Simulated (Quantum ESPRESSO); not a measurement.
# In K ELNES/XANES of InTe (Fm-3m) from DFT

What does one-electron theory with a core hole give for the In K edge of InTe (Fm-3m)?

Calculated with Quantum ESPRESSO 7.5; X-ray absorption near-edge structure, plane-wave PAW PBEsol, one-electron final states by a Lanczos continued fraction.

### 1. The structure

It takes space group Fm-3m (No. 225, cubic). The conventional cell has a = 6.160 Å, b = 6.160 Å, c = 6.160 Å, α = 90.00°, β = 90.00°, γ = 90.00°. Nearest to Te lie 6 In at 3.08 Å. Nearest to In lie 6 Te at 3.08 Å. Farther neighbours and most contacts between anions are not listed.

Structure file:

```cif
data_structure
_symmetry_space_group_name_H-M 'P 1'
_symmetry_Int_Tables_number 1
_cell_length_a 4.3558
_cell_length_b 4.3558
_cell_length_c 4.3558
_cell_angle_alpha 60.000
_cell_angle_beta 60.000
_cell_angle_gamma 60.000
_cell_volume 58.44
loop_
_atom_site_label
_atom_site_type_symbol
_atom_site_fract_x
_atom_site_fract_y
_atom_site_fract_z
_atom_site_occupancy
Te1 Te 0.50000 0.50000 0.50000 1
In2 In 0.00000 0.00000 0.00000 1
```

### 2. The field without a hole

The ground state comes first: it tells whether the system has a gap, which decides how the excited electron is treated.

The PAW data sets are made with ld1.x, with reconstruction data.

scf.in

```
&control
   calculation='scf', prefix='x', pseudo_dir='../pp', outdir='tmp', tprnfor=.true.
/
&system
   ibrav=0, nat=2, ntyp=2, nbnd=14
   ecutwfc=41, ecutrho=240
   occupations='smearing', smearing='mv', degauss=0.015
/
&electrons
   conv_thr=2.0e-08, electron_maxstep=120
   mixing_beta=0.5
/
ATOMIC_SPECIES
Te 1.0 Te.pbesol-n-kjpaw.UPF
In3 1.0 In.pbesol-dn-kjpaw.UPF
CELL_PARAMETERS angstrom
  0.00000000 3.08000000 3.08000000
  3.08000000 0.00000000 3.08000000
  3.08000000 3.08000000 0.00000000
ATOMIC_POSITIONS crystal
Te   0.50000000 0.50000000 0.50000000
In3  0.00000000 0.00000000 0.00000000
K_POINTS automatic
8 8 8 0 0 0
```

Command:

```
$ OMP_NUM_THREADS=1 mpirun --oversubscribe --bind-to none -np 4 pw.x -nk 4 -in scf.in > scf.out
```

The program printed:

```text
     [... banner and references ...]
using ibrav=0 with symmetry is DISCOURAGED, use correct ibrav instead

     G-vector sticks info
     --------------------

     Using Slab Decomposition

     bravais-lattice index     =            0
     lattice parameter (alat)  =       8.2312  a.u.
     unit-cell volume          =     394.3472 (a.u.)^3
     number of atoms/cell      =            2
     number of atomic types    =            2
     number of electrons       =        19.00
     number of Kohn-Sham states=           14
     kinetic-energy cutoff     =      41.0000  Ry
     charge density cutoff     =     240.0000  Ry
     scf convergence threshold =      2.0E-08
     mixing beta               =       0.5000
     number of iterations used =            8  plain     mixing
     Exchange-correlation= SLA  PW   PSX  PSC
                           (   1   4  10   8   0   0   0)

     celldm(1)=   8.231227  celldm(2)=   0.000000  celldm(3)=   0.000000
     celldm(4)=   0.000000  celldm(5)=   0.000000  celldm(6)=   0.000000

     crystal axes: (cart. coord. in units of alat)
               a(1) = (   0.000000   0.707107   0.707107 )
               a(2) = (   0.707107   0.000000   0.707107 )
               a(3) = (   0.707107   0.707107   0.000000 )

     reciprocal axes: (cart. coord. in units 2 pi/alat)
               b(1) = ( -0.707107  0.707107  0.707107 )
               b(2) = (  0.707107 -0.707107  0.707107 )
               b(3) = (  0.707107  0.707107 -0.707107 )

     PseudoPot. #1 for Te:     Pseudo is Projector augmented-wave + core cor, Zval =  6.0

     PseudoPot. #2 for In:     Pseudo is Projector augmented-wave + core cor, Zval = 13.0

     atomic species   valence    mass     pseudopotential
     Te                6.00     1.00000     Te( 1.00)
     In3              13.00     1.00000     In( 1.00)

     48 Sym. Ops., with inversion, found

   Cartesian axes

     site n.     atom                  positions (alat units)
         1        Te     tau(   1) = (   0.7071068   0.7071068   0.7071068  )
         2        In3    tau(   2) = (   0.0000000   0.0000000   0.0000000  )

     number of k points=    29  Marzari-Vanderbilt smearing, width (Ry)=  0.0150
                       cart. coord. in units 2pi/alat
        k(    1) = (   0.0000000   0.0000000   0.0000000), wk =   0.0039062
        k(    2) = (   0.0883883   0.0883883  -0.0883883), wk =   0.0312500
        k(    3) = (   0.1767767   0.1767767  -0.1767767), wk =   0.0312500
        k(    4) = (   0.2651650   0.2651650  -0.2651650), wk =   0.0312500
        k(    5) = (  -0.3535534  -0.3535534   0.3535534), wk =   0.0156250
[...]
k(   27) = (   0.0000000  -0.3535534   0.5303301), wk =   0.0937500
        k(   28) = (  -0.7071068   0.1767767  -0.0000000), wk =   0.0468750
        k(   29) = (  -0.7071068   0.3535534   0.0000000), wk =   0.0234375

     Dense  grid:    24693 G-vectors     FFT dimensions: (  45,  45,  45)

     Smooth grid:    13851 G-vectors     FFT dimensions: (  36,  36,  36)

     Initial potential from superposition of free atoms

     starting charge      18.9965, renormalised to      19.0000
     Starting wfcs are   13 randomized atomic wfcs +    1 random wfcs
     Checking if some PAW data can be deallocated...

     per-process dynamical memory:    43.9 Mb

     Self-consistent Calculation

     iteration #  1     ecut=    41.00 Ry     beta= 0.50
     Davidson diagonalization with overlap
     ethr =  1.00E-02,  avg # of iterations =  4.1

     Threshold (ethr) on eigenvalues was too large:
     Diagonalizing with lowered threshold

     Davidson diagonalization with overlap
     ethr =  9.36E-05,  avg # of iterations =  4.9

     total energy              =    -762.21451739 Ry
     estimated scf accuracy    <       0.01735215 Ry

     iteration #  2     ecut=    41.00 Ry     beta= 0.50
     Davidson diagonalization with overlap
[...]
ethr =  3.50E-09,  avg # of iterations =  3.1

     total energy              =    -762.21832824 Ry
     estimated scf accuracy    <       0.00000005 Ry

     iteration #  7     ecut=    41.00 Ry     beta= 0.50
     Davidson diagonalization with overlap
     ethr =  2.56E-10,  avg # of iterations =  2.3

     End of self-consistent calculation

          k = 0.0000 0.0000 0.0000 (  1807 PWs)   bands (ev):

    -6.4691  -6.4691  -6.4450  -6.4450  -6.4450  -4.4681   5.9017   6.5634
     6.5634   6.5634  13.5265  13.5265  13.5265  13.7223

          k = 0.0884 0.0884-0.0884 (  1768 PWs)   bands (ev):

    -6.4731  -6.4731  -6.4451  -6.4415  -6.4415  -4.3387   4.5159   6.5827
     6.5827   7.7588  12.4410  12.5907  12.5907  13.8439

          k = 0.1768 0.1768-0.1768 (  1760 PWs)   bands (ev):

    -6.4843  -6.4843  -6.4455  -6.4316  -6.4316  -3.9814   2.9245   6.6503
     6.6503   8.7287  11.3302  11.3448  11.3448  14.1969

          k = 0.2652 0.2652-0.2652 (  1745 PWs)   bands (ev):

    -6.4961  -6.4961  -6.4464  -6.4210  -6.4210  -3.5261   1.6714   6.7565
     6.7565   9.1318  10.4393  10.4393  10.5780  15.4833

          k =-0.3536-0.3536 0.3536 (  1718 PWs)   bands (ev):

    -6.5010  -6.5010  -6.4469  -6.4165  -6.4165  -3.2880   1.1587   6.8165
     6.8165   9.2319  10.1013  10.1013  10.2992  16.8427

          k = 0.1768 0.0000 0.0000 (  1768 PWs)   bands (ev):

[...]
k = 0.2652 0.0884-0.0884 (  1762 PWs)   bands (ev):

[...]
k = 0.3536 0.1768-0.1768 (  1762 PWs)   bands (ev):

[...]
k =-0.2652-0.4419 0.4419 (  1750 PWs)   bands (ev):

[...]
k =-0.1768-0.3536 0.3536 (  1756 PWs)   bands (ev):

[...]
k =-0.0884-0.2652 0.2652 (  1749 PWs)   bands (ev):

[...]
k = 0.0000-0.1768 0.1768 (  1755 PWs)   bands (ev):

[...]
k = 0.3536 0.0000 0.0000 (  1748 PWs)   bands (ev):

[...]
k = 0.4419 0.0884-0.0884 (  1741 PWs)   bands (ev):

[...]
k =-0.1768-0.5303 0.5303 (  1747 PWs)   bands (ev):

[...]
k = 0.0000-0.3536 0.3536 (  1750 PWs)   bands (ev):

[...]
k = 0.5303-0.0000 0.0000 (  1744 PWs)   bands (ev):

[...]
k = 0.0000-0.5303 0.5303 (  1738 PWs)   bands (ev):

[...]
k =-0.7071 0.0000 0.0000 (  1724 PWs)   bands (ev):

[...]
k = 0.3536 0.1768 0.0000 (  1741 PWs)   bands (ev):

[...]
k =-0.1768-0.3536 0.5303 (  1744 PWs)   bands (ev):

[...]
k =-0.1768-0.5303 0.7071 (  1753 PWs)   bands (ev):

[...]
k =-0.0884-0.4419 0.6187 (  1742 PWs)   bands (ev):

[...]
k = 0.0000-0.3536 0.5303 (  1742 PWs)   bands (ev):

    -6.5835  -6.4831  -6.4344  -6.4327  -6.4091  -2.8755   2.0909   3.9317
     5.0844   8.4262  10.5019  13.2939  13.4813  15.5329

          k =-0.7071 0.1768-0.0000 (  1744 PWs)   bands (ev):

    -6.6412  -6.4619  -6.4559  -6.4117  -6.4016  -2.6703   3.1070   3.1104
     4.4895   6.6395  11.6498  12.9853  15.3825  15.4159

          k =-0.7071 0.3536 0.0000 (  1744 PWs)   bands (ev):

    -6.6134  -6.4772  -6.4347  -6.4347  -6.4016  -2.6784   2.6500   3.7167
     3.7167   8.5126  10.7296  13.4592  13.4592  16.3443

     the Fermi energy is     8.2757 ev

!    total energy              =    -762.21832825 Ry
     total all-electron energy =    -25341.602693 Ry
     estimated scf accuracy    <          3.9E-09 Ry
     smearing contrib. (-TS)   =      -0.00082347 Ry
     internal energy E=F+TS    =    -762.21750478 Ry

     The total energy is F=E-TS. E is the sum of the following terms:
     one-electron contribution =     -45.59202336 Ry
     hartree contribution      =      37.70368407 Ry
     xc contribution           =     -62.25208982 Ry
     ewald contribution        =     -95.34596914 Ry
     one-center paw contrib.   =    -596.73110653 Ry

     convergence has been achieved in   7 iterations

     Forces acting on atoms (cartesian axes, Ry/au):

     atom    1 type  1   force =     0.00000000    0.00000000   -0.00000000
     atom    2 type  2   force =    -0.00000000   -0.00000000    0.00000000

     Total force =     0.000000     Total SCF correction =     0.000000

     XML data file, charge density, pseudopotentials, collected wavefunctions

=------------------------------------------------------------------------------=
   JOB DONE.
=------------------------------------------------------------------------------=
```

Elapsed: 15 s, on 4 MPI ranks of Arm Neoverse N1, shared host; peak memory 0.07 GiB; 45 s of CPU time.

Absorbing atoms carry a label of their own (element plus a letter or digit), as the spectrum program needs them as separate species.

The mesh shows no gap, so the system is treated as a metal and the core electron is put at the Fermi level (neutral cell).

### 3. Spectrum without a core hole, In atom 2

Without a hole the spectrum is the empty density of states of the right symmetry on the absorber, weighted by matrix elements. It needs only the small cell and serves as the baseline.

The absorber has 6 Te at 3.08 Å (octahedral, site symmetry m-3m).

xspectra.in

```
&input_xspectra
   calculation='xanes_dipole', edge='K'
   prefix='x', outdir='tmp', xiabs=2, xe0=8.2757
   xonly_plot=.false., x_save_file='xanes.sav'
   xniter=3000, xcheck_conv=20, xerror=0.005
   xcoordcrys=.false., xepsilon(1)=1, xepsilon(2)=0, xepsilon(3)=0
/
&plot
   xnepoint=501, xemin=-10, xemax=70, terminator=.true., cut_occ_states=.true.
   xgamma=0.4
/
&pseudos
   filecore='../In.wfc'
/
&cut_occ
   cut_desmooth=0.1, cut_stepl=0.05, cut_stepu=0.05, cut_ierror=1e-5
/
7 7 7 0 0 0
```

Command:

```
$ OMP_NUM_THREADS=1 mpirun --oversubscribe --bind-to none -np 4 xspectra.x -nk 4 -in xspectra.in > xspectra.out
```

The program printed:

```text
     [... banner and references ...]
Reading input_file

     calculation: xanes_dipole

     xepsilon  [cartesian coordinates]:   1.000000   0.000000   0.000000

     xonly_plot: FALSE
        => complete calculation: Lanczos + spectrum plot

     filecore (core-wavefunction file): ../In.wfc

     main plot parameters:
        cut_occ_states: TRUE
        gamma_mode:  constant
        -> using xgamma [eV]:  0.40
        xemin [eV]: -10.00
        xemax [eV]:  70.00
        xnepoint:  501
        xe0 [eV]:   8.275700 (energy zero read in input file)

[...]
x_save_file name:
     ->  xanes.sav
     x_save_file version:  2

     ... End STEP 1 ...

     ... Begin STEP 2 ...

     The spectrum is calculated using the following parameters:
        xe0 [eV]:    8.2757
        the occupied states are elimintate from the spectrum
        xemin [eV]: -10.00
        xemax [eV]:  70.00
        xnepoint:  501
        constant broadening parameter [eV]:    0.400
        Core level energy [eV]: -0.2794E+05
         (from electron binding energy of neutral atoms in X-ray data booklet)

     Cross-section successfully written in xanes.dat

     ... End STEP 2 ...

                                END JOB XSpectra
```

Wall time 68 s (4 MPI ranks); peak memory 0.07 GiB; 4.5 min of CPU time.

The core hole lives too briefly for so narrow a line (tabulated full width 7.9 eV). The run keeps xgamma small, and the tables are broadened afterwards: Lorentzian half width 3.96 eV (not a setting of the program: the run's 0.4 eV curve was folded afterwards with a further Lorentzian).

The In K spectrum, In atom 2, no core hole (energy from the energy zero of the input (xe0, at the border of filled and empty states); intensity scaled to a mean of 1 over the first 20 eV; folded afterwards to Lorentzian half width 3.96 eV; the points at xe0, where the cut of filled states can leave a spike, are interpolated):

```
E (eV)  intensity
 -2.00       0.42
 -1.25       0.48
 -0.50       0.56
  0.25       0.65
  1.00       0.75
  1.75       0.85
  2.50       0.93
  3.25       1.01
  4.00       1.06
  4.75       1.10
  5.50       1.11
  6.25       1.12
  7.00       1.10
  7.75       1.08
  8.50       1.06
  9.25       1.04
 10.00       1.03
 10.75       1.01
 11.50       1.00
 12.25       0.99
 13.00       0.99
 13.75       0.99
 14.50       0.99
 15.25       0.99
 16.00       1.00
 16.75       1.00
 17.50       1.01
 18.25       1.02
 19.00       1.03
 19.75       1.04
 20.50       1.05
 21.25       1.07
 22.00       1.10
 22.75       1.12
 23.50       1.15
 24.25       1.18
 25.00       1.20
 25.75       1.22
 26.50       1.23
 27.25       1.23
 28.00       1.22
 28.75       1.20
 29.50       1.18
 30.25       1.17
 31.00       1.15
 31.75       1.13
```

Main maxima below 30 eV (height): 5.8 eV (1.12) and 26.8 eV (1.23). A K edge sees empty p states on the absorber.

### 4. Supercell without a hole, the energy reference

The photon energy needs a difference of total energies, so the cell and mesh of the coming hole run are first run without a hole.

scf.in

```
&control
   calculation='scf', prefix='x', pseudo_dir='../pp', outdir='tmp', tprnfor=.true.
/
&system
   ibrav=0, nat=8, ntyp=2, nbnd=47
   ecutwfc=41, ecutrho=240
   occupations='smearing', smearing='mv', degauss=0.015
/
&electrons
   conv_thr=8.0e-08, electron_maxstep=120
   mixing_beta=0.5
/
ATOMIC_SPECIES
Te 1.0 Te.pbesol-n-kjpaw.UPF
In 1.0 In.pbesol-dn-kjpaw.UPF
CELL_PARAMETERS angstrom
  0.00000000 -6.16000000 0.00000000
  -6.16000000 0.00000000 0.00000000
  0.00000000 0.00000000 -6.16000000
ATOMIC_POSITIONS crystal
Te   0.50000000 0.50000000 0.50000000
Te   0.00000000 0.50000000 0.00000000
Te   0.50000000 0.00000000 0.00000000
Te   0.00000000 0.00000000 0.50000000
In   0.00000000 0.00000000 0.00000000
In   0.50000000 0.00000000 0.50000000
In   0.00000000 0.50000000 0.50000000
In   0.50000000 0.50000000 0.00000000
K_POINTS automatic
4 4 4 0 0 0
```

Command:

```
$ OMP_NUM_THREADS=1 mpirun --oversubscribe --bind-to none -np 4 pw.x -nk 4 -in scf.in > scf.out
```

The program printed:

```text
     [... banner and references ...]
[banner, memory and clock lines left out]
Found identity + (  0.5000  0.0000  0.5000) symmetry
     This is a supercell, fractional translations are disabled
     using ibrav=0 with symmetry is DISCOURAGED, use correct ibrav instead

     G-vector sticks info

     bravais-lattice index     =            0
     lattice parameter (alat)  =      11.6407  a.u.
     unit-cell volume          =    1577.3887 (a.u.)^3
[...]
atom    1 type  1   force =    -0.00000000   -0.00000000   -0.00000000
     atom    2 type  1   force =    -0.00000000   -0.00000000   -0.00000000
     atom    3 type  1   force =    -0.00000000   -0.00000000   -0.00000000
[...]
atom    7 type  2   force =    -0.00000000   -0.00000000   -0.00000000
     atom    8 type  2   force =    -0.00000000   -0.00000000   -0.00000000

     Total force =     0.000000     Total SCF correction =     0.000000

     XML data file, charge density, pseudopotentials, collected wavefunctions
[key lines of the parts left out:]
!    total energy              =   -3048.86910595 Ry
the Fermi energy is     8.3613 ev
convergence has been achieved in   9 iterations
```

Elapsed: 52 s, on 4 MPI ranks; peak memory 0.22 GiB; 3.4 min of CPU time.

Reference energy: -1379160.221 eV with the cores included.

### 5. The atom with a core hole

The frozen core must hold the hole, so the absorber gets a data set of its own.

In.pbesol-dn-kjpaw-1sch.ld1.in

```
&input
   title='In', zed=49., rel=1, iswitch=3, dft='PBESOL',
   config='1s1 2s2 2p6 3s2 3p6 3d10 4s2 4p6 5s2 5p2 4d10'
/
&inputp
   file_pseudopw='In.pbesol-dn-kjpaw-1sch.UPF', author='',
   lpaw=.true.,
   pseudotype=3,
   lloc=-1,
   rcloc=1.9,
   which_augfun='PSQ',
   rmatch_augfun_nc=.true.,
   nlcc=.true.,
   new_core_ps=.true.,
   rcore=1.2,
   tm=.true.,
   zval=14,
   lgipaw_reconstruction=.true., use_paw_as_gipaw=.true.
/
6
5S  1  0  2.00  0.00  1.80  2.00  0.0
5S  1  0  0.00  3.00  1.80  2.00  0.0
5P  2  1  2.00  0.00  1.90  2.50  0.0
5P  2  1  0.00  6.00  1.90  2.50  0.0
4D  3  2  10.00  0.00  1.40  1.70  0.0
4D  3  2  0.00  5.00  1.40  1.70  0.0
```

Command:

```
$ ld1.x < In.pbesol-dn-kjpaw-1sch.ld1.in > In.pbesol-dn-kjpaw-1sch.ld1.out
```

The program printed:

```text
     [... banner and references ...]
PAW data will be used for GIPAW calculation
     --------------------------- All-electron run ----------------------------

     In
     scalar relativistic calculation

     atomic number is 49.00
     dft =PBESOL   lsd =0 sic =0 latt =0  beta=0.20 tr2=1.0E-14
     Exchange-correlation= PBESOL
                           (   1   4  10   8   0   0   0)
     mesh =1241 r(mesh) = 100.30140 a.u. xmin = -7.00 dx = 0.01250
     1 Ry =  13.60569312 eV, c = 137.03599908

     n l     nl                  e(Ry)          e(Ha)          e(eV)
     1 0     1S 1( 1.00)     -2086.0353     -1043.0177    -28381.9563
     2 0     2S 1( 2.00)      -317.6421      -158.8211     -4321.7415
     2 1     2P 1( 6.00)      -288.3529      -144.1765     -3923.2416
[...]
3 2     3D 1(10.00)       -34.8855       -17.4427      -474.6412
[...]
4 2     4D 1(10.00)        -1.9123        -0.9561       -26.0180

     final scf error:  3.4E-15 reached in  35 iterations

     Etot =   -9696.655038 Ry,   -4848.327519 Ha, -131929.712766 eV

     Ekin =   10037.932839 Ry,    5018.966420 Ha,  136573.033801 eV
     Encl =  -23927.547262 Ry,  -11963.773631 Ha, -325550.865238 eV
     Eh   =    4475.450405 Ry,    2237.725203 Ha,   60891.604802 eV
     Exc  =    -282.491020 Ry,    -141.245510 Ha,   -3843.486131 eV

     normalization and overlap integrals

     s(1S/1S) =  1.000000  <r> =   0.0295  <r2> =    0.0012  r(max) =   0.0192
     s(1S/2S) = -0.012900
     s(1S/3S) = -0.005396
     s(1S/4S) = -0.002402
[...]
s(2S/2S) =  1.000000  <r> =   0.1267  <r2> =    0.0189  r(max) =   0.1076
[...]
s(2P/2P) =  1.000000  <r> =   0.1099  <r2> =    0.0147  r(max) =   0.0849
[...]
Encl =  -23927.547262 Ry,  -11963.773631 Ha, -325550.865238 eV
     Eh   =    4475.450405 Ry,    2237.725203 Ha,   60891.604802 eV
     Exc  =    -282.491020 Ry,    -141.245510 Ha,   -3843.486131 eV

     normalization and overlap integrals

[...]
s(3S/5S) = -0.000297
[...]
s(3P/5P) = -0.000192
     s(3D/3D) =  1.000000  <r> =   0.3144  <r2> =    0.1174  r(max) =   0.2517
     s(3D/4D) = -0.000525
     s(4S/4S) =  1.000000  <r> =   0.8241  <r2> =    0.7686  r(max) =   0.7469
     s(4S/5S) = -0.000183
     s(4P/4P) =  1.000000  <r> =   0.8869  <r2> =    0.8993  r(max) =   0.7852
     s(4P/5P) = -0.000118
     s(5S/5S) =  1.000000  <r> =   2.4121  <r2> =    6.6509  r(max) =   2.0303
     s(5P/5P) =  1.000000  <r> =   3.2262  <r2> =   12.1942  r(max) =   2.5426
     s(4D/4D) =  1.000000  <r> =   1.0979  <r2> =    1.4353  r(max) =   0.8897

     ------------------------ End of All-electron run ------------------------

     ---------------------- Testing the pseudopotential ----------------------

     In
     scalar relativistic calculation

     atomic number is 49.00   valence charge is 14.00
     dft = SLA  PW   PSX  PSC   lsd =0 sic =0 latt =0  beta=0.20 tr2=1.0E-14
     mesh =1241 r(mesh) = 100.30140 xmin = -7.00 dx = 0.01250

     n l     nl             e AE (Ry)        e PS (Ry)    De AE-PS (Ry)
     1 0     5S   1( 2.00)       -0.76680       -0.76681        0.00000
     2 1     5P   1( 2.00)       -0.27422       -0.27422        0.00000
     3 2     4D   1(10.00)       -1.91229       -1.91229        0.00000

     eps = 5.6E-16  iter =  4

     Etot =   -9696.655038 Ry,   -4848.327519 Ha, -131929.712766 eV
     Etotps =  -394.903138 Ry,    -197.451569 Ha,   -5372.930911 eV

     Ekin =     257.134416 Ry,     128.567208 Ha,    3498.491953 eV
     Encl =    -490.406661 Ry,    -245.203331 Ha,   -6672.322538 eV
     Ehrt =     120.860119 Ry,      60.430059 Ha,    1644.385689 eV
     Ecxc =    -282.491012 Ry,    -141.245506 Ha,   -3843.486015 eV
     (Ecc =     -24.230028 Ry,     -12.115014 Ha,    -329.666330 eV)

     ---------------------- End of pseudopotential test ----------------------
```

Elapsed: 0.97 s, on 1 MPI rank; peak memory 0.13 GiB.

Removing the core electron and adding it to the valence shell costs the free atom 28045.0 eV.

(Continued in part 2 of 2.)

[Banner, clock and machine lines of the logs are left out without a mark of their own.]

[Logs are printed without paths, hosts, clocks, repeated set-up lines and the standing remarks that a program may print on its own settings, such as how far it seeks lower states.]

[Hosts, paths, dates, database ids (printed as entryN), source tags and the programs' standing remarks are cut or masked in the printed files.]

[Lists of maxima count a maximum above −3 eV only where it reaches 4 % of the highest in the window and stands out from its surroundings by 2 % of it (1.5 % where it reaches 55 %); shoulders and weaker maxima are passed over, and of the rest the first, up to two pre-edge ones and the few strongest are named.]
